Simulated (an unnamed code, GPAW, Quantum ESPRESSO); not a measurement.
# The (111) face of rock-salt SnSe (slab Sn5Se6): surface electronic structure, part 9 of 9

Aim: the bands that angle-resolved photoemission would see on the (111) face of rock-salt SnSe (slab Sn5Se6), and the vacuum level.

unnamed code, Quantum ESPRESSO 7.5 and GPAW 26.7.0; DFT, LDA, plane-wave PAW, default files, scalar-relativistic (the session's first sound run).

So far, work function, upper face (eV): step 3 (relaxing the atoms, LDA) 5.69; step 6 (core levels by total-energy differences, LDA) 5.69; step 8 (Quantum ESPRESSO: planar potential) 5.69; step 11 (GPAW, plane waves, LDA, GPAW) 5.69; step 12 (GPAW with atomic orbitals, LDA, GPAW) 5.49.

## (13) The programs side by side

Same cell, functional and SCF mesh; potentials, basis and cutoffs are each program's own. Levels count from each run's own zero. The LCAO run uses a double-zeta polarised basis, which isn't converged: its levels can miss those of plane waves by tenths of an eV or more, filled ones included.

| quantity | unnamed code | QE | GPAW | GPAW LCAO |
| --- | --- | --- | --- | --- |
| work function, upper face (eV) | 5.69 | 5.69 | 5.69 | 5.49 |
| level at K (eV) | -2.08 | -2.08 | -2.09 | -2.10 |
| level at K (eV) | -0.79 | -0.79 | -0.79 | -0.80 |
| level at K (eV) | -0.68 | -0.68 | -0.68 | -0.69 |
| level at K (eV) | -0.13 | -0.13 | -0.13 | -0.15 |
| level at Γ (eV) | -0.53 | -0.53 | -0.53 | -0.49 |
| level at Γ (eV) | -0.39 | -0.39 | -0.39 | -0.37 |
| level at Γ (eV) | -0.25 | -0.26 | -0.26 | -0.23 |
| level at Γ (eV) | 0.13 | 0.12 | 0.12 | 0.18 |
| level at M (eV) | -1.24 | -1.24 | -1.24 | -1.22 |
| level at M (eV) | -0.39 | -0.39 | -0.39 | -0.38 |
| level at M (eV) | 0.56 | 0.56 | 0.56 | 0.58 |
| level at M (eV) | 0.85 | 0.84 | 0.84 | 0.90 |

## (14) GPAW: core holes

This step: DFT, LDA, PAW datasets of GPAW, plane waves, scalar-relativistic (GPAW 26.7.0).

Core holes in GPAW use datasets generated with one core electron removed, a separate route to the same levels.

Input file run.py:

```python
import json
import numpy as np
from ase import Atoms
from ase.parallel import paropen
from gpaw import GPAW, PW, FermiDirac, Mixer, MixerDif, setup_paths

setup_paths.insert(0, '.')
atoms = Atoms(['Se', 'Sn', 'Se', 'Sn', 'Se', 'Sn', 'Se', 'Sn', 'Se', 'Sn', 'Se'],
              cell=[[4.256783, -0.0, 0.0], [2.128391, 3.686482, 0.0], [0.0, 0.0, 30.378243]],
              scaled_positions=[[0.666667, 0.666667, 0.766575], [0.333333, 0.333333, 0.72423], [0.0, -0.0, 0.662091], [0.666667, 0.666667, 0.614412], [0.333333, 0.333333, 0.557206], [0.0, 0.0, 0.5], [0.666667, 0.666667, 0.442794], [0.333333, 0.333333, 0.385588], [0.0, 0.0, 0.337909], [0.666667, 0.666667, 0.27577], [0.333333, 0.333333, 0.233425]],
              pbc=(True, True, True))
params = dict(mode=PW(420),
              xc='LDA',
              kpts={'size': (12, 12, 1), 'gamma': True},
              occupations=FermiDirac(0.05),
              nbands=-10,
              maxiter=200,
              txt='gs.txt',
              mixer=Mixer(0.05, 8, 80))
atoms.calc = calc = GPAW(**params)
atoms.get_potential_energy()
ef = calc.get_fermi_level()
nk, ns = len(calc.get_ibz_k_points()), calc.get_number_of_spins()
out = dict(free=atoms.get_potential_energy(force_consistent=True), ef=ef, nel=calc.get_number_of_electrons(), cell=atoms.cell[:], frac=atoms.get_scaled_positions(wrap=False),
           eig=[[calc.get_eigenvalues(k, s) for k in range(nk)] for s in range(ns)], forces=atoms.get_forces(apply_constraint=False))
out['v'] = calc.get_electrostatic_potential().mean(axis=(0, 1))
out['site_potential'] = calc.get_atomic_electrostatic_potentials()
e0 = out['free'] + calc.get_reference_energy()
out['levels'] = {}
for i in [0, 1, 2, 5]:
    hole = atoms.copy()
    hole.calc = GPAW(**{**params, 'charge': -1, 'txt': f'hole{i}.txt', 'setups': {**params.get('setups', {}), i: 'hole' + params.get('setups', {}).get(atoms[i].symbol, '')}})
    out['levels'][i] = hole.get_potential_energy(force_consistent=True) + hole.calc.get_reference_energy() - e0
    with paropen('out.json', 'w') as f:
        json.dump(out, f, default=lambda a: a.tolist())
```

Started as:

```sh
$ gpaw-setup -f LDA Se > setup.log
$ gpaw-setup -f LDA Sn > setup.log
$ gpaw-setup -f LDA --core-hole=3d,1.0 --name=hole Se > setup.log
$ gpaw-setup -f LDA --core-hole=3d,1.0 --name=hole Sn > setup.log
$ OMP_NUM_THREADS=1 mpirun -n 4 gpaw python run.py > run.log
```

Numbers of over 12 decimals in the logs are rounded to 6 here.

The log of the run:

```text
__  _  _
 | _ |_)|_||  |
 |__||  | ||/\| - 26.7.0

units:  Angstrom and eV
cores:  4
OpenMP: True

Versions:

Paths:

Git-hashes:

OMP_NUM_THREADS: 1

Environment variables:
  GPAW_CPUPY:          False
  GPAW_DEBUG:          False
  GPAW_MPI_BACKEND:    cgpaw
  GPAW_MPI_OPTIONS:    None
  GPAW_NO_C_EXTENSION: False
  GPAW_NO_GPU_MPI:     False
  GPAW_TRACE:          False
  GPAW_USE_GPUS:       False

Input parameters:
  mode=PW(ecut=420.0),
  kpts=MonkhorstPack(size=(12, 12, 1), gamma=True),
  maxiter=200,
  mixer=Pulay(name='pulay', nmaxold=8, beta=0.05, weight=80, sigma=0.015, g_ss=None),
  nbands=-10,
  occupations=Occupations(name='fermi-dirac', width=0.05, fixmagmom=False),
  xc=XC(name='LDA')

Diagonalizing LCAO Hamiltonian
Converting LCAO to pw mode

                   Se

             Sn

       Se          Sn

             Se

       Sn
                   Se

             Sn

       Se
                   Sn

             Se

Atoms  # Å, Bohr magnetons
|    | symbol |        x |        y |         z |    initial magnetic moments |
|----|--------|----------|----------|-----------|-----------------------------|
|  0 |     Se | 4.256785 | 2.457656 | 23.287202 | ( 0.0000,  0.0000,  0.0000) |
|  1 |     Sn | 2.128389 | 1.228826 | 22.000835 | ( 0.0000,  0.0000,  0.0000) |
|  2 |     Se | 0.000000 | 0.000000 | 20.113161 | ( 0.0000,  0.0000,  0.0000) |
|  3 |     Sn | 4.256785 | 2.457656 | 18.664757 | ( 0.0000,  0.0000,  0.0000) |
|  4 |     Se | 2.128389 | 1.228826 | 16.926939 | ( 0.0000,  0.0000,  0.0000) |
|  5 |     Sn | 0.000000 | 0.000000 | 15.189122 | ( 0.0000,  0.0000,  0.0000) |
|  6 |     Se | 4.256785 | 2.457656 | 13.451304 | ( 0.0000,  0.0000,  0.0000) |
|  7 |     Sn | 2.128389 | 1.228826 | 11.713486 | ( 0.0000,  0.0000,  0.0000) |
|  8 |     Se | 0.000000 | 0.000000 | 10.265082 | ( 0.0000,  0.0000,  0.0000) |
|  9 |     Sn | 4.256785 | 2.457656 |  8.377408 | ( 0.0000,  0.0000,  0.0000) |
| 10 |     Se | 2.128389 | 1.228826 |  7.091041 | ( 0.0000,  0.0000,  0.0000) |

Unit cell  # Å
| periodic |        x |         y |         z |   lengths |    angles |
|----------|----------|-----------|-----------|-----------|-----------|
|      yes | 4.256783 | -0.000000 |  0.000000 |  4.256783 | 90.000000 |
|      yes | 2.128391 |  3.686482 |  0.000000 |  4.256783 | 90.000000 |
|      yes | 0.000000 |  0.000000 | 30.378243 | 30.378243 | 60.000004 |

Number of symmetries: 2
Symmetry operations  # r_c * U_cc + t_c -> r_c
|   | kind |            matrix            |
|---|------|------------------------------|
| 0 |  E   |  1, 0, 0,  0, 1, 0,  0, 0, 1 |
| 1 |  i   | -1, 0, 0,  0,-1, 0,  0, 0,-1 |

BZ-sampling:
  Number of BZ points: 144
  Number of IBZ points: 74

  Monkhorst-Pack size: [12, 12, 1]
[...]
rc: 0.38  # [Å]
      lmax: 2
    cutoffs:
      filter: 2.23  # [Å]
      core: 2.35  # [Å]
    projectors
    | kind |    occ | energy [eV] | rcut [Å] |
    |------|--------|-------------|----------|
    |   5s |  2.000 |     -10.799 |    1.201 |
    |   5p |  2.000 |      -3.869 |    1.270 |
    |   4d | 10.000 |     -25.910 |    1.185 |
    |    s |        |      16.413 |    1.201 |
    |    p |        |      23.342 |    1.270 |
    |    d |        |       1.302 |    1.185 |

    Using partial waves for Sn as LCAO basis

Reference energy: -1235430.975862  # eV

eigensolver:
  PPCG
  Converge bands: occupied
  niter=2

density mixing:
  Pulay-Mixer
  Linear mixing parameters: 0.05
  Old densities: 8
  Fourier metric: weight=80, sigma=0.015

occupation numbers:
  Fermi-Dirac:
    width: 0.0500  # eV

poisson solver:
  ecut: 3360.0  # eV

xc functional:
  name: None

convergence criteria:
- Maximum [total energy] change in last 3 cyles: 0.0005 eV / valence electron
- Maximum integral of absolute [dens]ity change: 0.0001 electrons / valence electron
- Maximum integral of absolute [eigenst]ate change: 4e-08 eV^2 / valence electron
maximum number of iterations: 200

SCF iterations
|iter     |      energy | eigst |  dens |
|---------|-------------|-------|-------|
|iter:   1|  -52.483619 | -0.05 |       |
|iter:   2|  -52.311503 | -1.63 | -1.32 |
|iter:   3|  -52.098766 | -2.44 | -1.38 |
|iter:   4|  -51.741891 | -1.79 | -1.45 |
|iter:   5|  -51.718960 | -2.41 | -1.72 |
|iter:   6|  -51.713716c| -3.93 | -1.89 |
|iter:   7|  -51.698229c| -3.36 | -1.91 |
|iter:   8|  -51.696349c| -4.24 | -2.46 |
[...]
|iter:  13|  -51.693493c| -6.52 | -3.65 |
|iter:  14|  -51.693491c| -6.88 | -3.98 |
|iter:  15|  -51.693490c| -7.57c| -4.21c|

Converged in 15 steps
Energy contributions relative to reference atoms: (reference = -1235430.975862)

Energy contributions:
  Kinetic:          55.823759
  Coulomb:         -58.090916
  Zero:             -0.068801
  External:          0.000000
  Xc:              -49.328202
  Entropy:          -0.058661
  Spinorbit:         0.000000
  ----------------------------
  Free energy:     -51.722820
  Extrapolated:    -51.693490

dipole moment: (-68.937115, -39.800862, 0.000773)  # |e|*Ang

Fermi level: 1.250
Eigenvalues  # (at kpt = [-0.000, -0.000, 0.000])
| band index |      eig [eV] | occ [0-2] |
|------------|---------------|-----------|
|          0 |       -20.119 |     2.000 |
|        ... |               |           |
|         46 |        -0.417 |     2.000 |
|         47 |        -0.417 |     2.000 |
[...]
|         61 |         3.976 |     0.000 |
|         62 |         4.264 |     0.000 |

No gap
No difference between direct/indirect transitions

Forces  # eV/Ang
|        x |        y |        z |
|----------|----------|----------|
| -0.00002 | -0.00001 | -0.02327 |  # Se   0
|  0.00002 |  0.00001 |  0.01039 |  # Sn   1
|  0.00000 |  0.00000 |  0.01411 |  # Se   2
[...]
| -0.00002 | -0.00001 | -0.01039 |  # Sn   9
|  0.00002 |  0.00001 |  0.02327 |  # Se  10

```

The run was cut off at its time limit.

## (15) Results

```yaml
work_function: 5.69 eV
states_held_at_the_top: -1.66 eV at Γ (47 % on each face); -1.66 eV at Γ (48 % on each face)
se_core_shifts_among_the_listed_atoms_from_the_last_listed_one: -0.46 to +0.00 eV
sn_core_shifts_among_the_listed_atoms_from_the_last_listed_one: -0.29 to +0.00 eV
```

**Reading.** The Fermi level of the (111) face of rock-salt SnSe (slab Sn5Se6) lies 5.69 eV below the vacuum. 2 levels of weight over 0.3 between −3.0 and 3.0 eV at the labelled points keep to the outer layers (over 36 % in the top region, under 6 % in the middle), as surface states do; of these the nearest to the zero is at -1.66 eV (Γ). Core shifts: Se -0.46 to +0.00 eV; Sn -0.29 to +0.00 eV. Among the sites run, the most bound Se 3d level is that of Se3 (layer 3), bonded to 6 Sn; the least bound, 0.46 eV shallower, that of Se1 (layer 1), bonded to 3 Sn. Electronegativity alone would give the other order, so something outweighs it here, such as the screening of the hole. Among the sites run, the most bound Sn 3d level is that of Sn6 (middle), bonded to 6 Se; the least bound, 0.29 eV shallower, that of Sn2 (layer 2), bonded to 6 Se. At 21.2 eV the valence spectrum has its highest listed peaks within 10.8 eV at 0.3 eV (Se 4p) and 1.9 eV (Se 4p). At 1486.7 eV the valence spectrum has its highest listed peaks within 13 eV at 0.3 eV (Se 4p), 1.9 eV (Se 4p), 7.1 eV (Sn 5s) and 12.7 eV (Se 4s), and the deeper Sn 4d line at 21.3 eV is higher still (without the spin–orbit splitting that a measurement shows). The shell named is the one with most of the intensity, cross sections included, not always the one with most states there. In the main run, from 1486.7 eV towards hard X-rays the Se 4s share grows by 18 points, as its cross section falls more slowly with photon energy than those of the shells it gains on. With spin-orbit coupling on, the work function stays within 0.02 eV. The plane-wave programs agree on the work function, upper face to 0.01 eV. Over the 12 levels in this table, those of QE differ from the unnamed code's by 0.003 eV on average and 0.007 eV at most, matching each to the nearest level within 0.3 eV. Over the 12 levels in this table, those of GPAW differ from the unnamed code's by 0.003 eV on average and 0.006 eV at most, matching each to the nearest level within 0.3 eV. Over the 12 levels in this table, those of GPAW LCAO differ from the unnamed code's by 0.024 eV on average and 0.054 eV at most, matching each to the nearest level within 0.3 eV. Semilocal functionals put filled localised shells such as Sn 4d too near the top of the filled states. Small or evenly spaced maxima in the DOS and spectra can be ripples of the k-mesh or the slab's few quantum-well levels.

[Logs are printed without paths, hosts, clocks, repeated set-up lines and the standing remarks that a program may print on its own settings, such as how far it seeks lower states.]

[Hosts, paths, dates, database ids (printed as entryN), source tags and the programs' standing remarks are cut or masked in the printed files.]

[Maps of the electrostatic potential energy from the unnamed code leave out the sawtooth potential of an applied field or a dipole correction, so their vacuum need not be flat; work functions include it.]
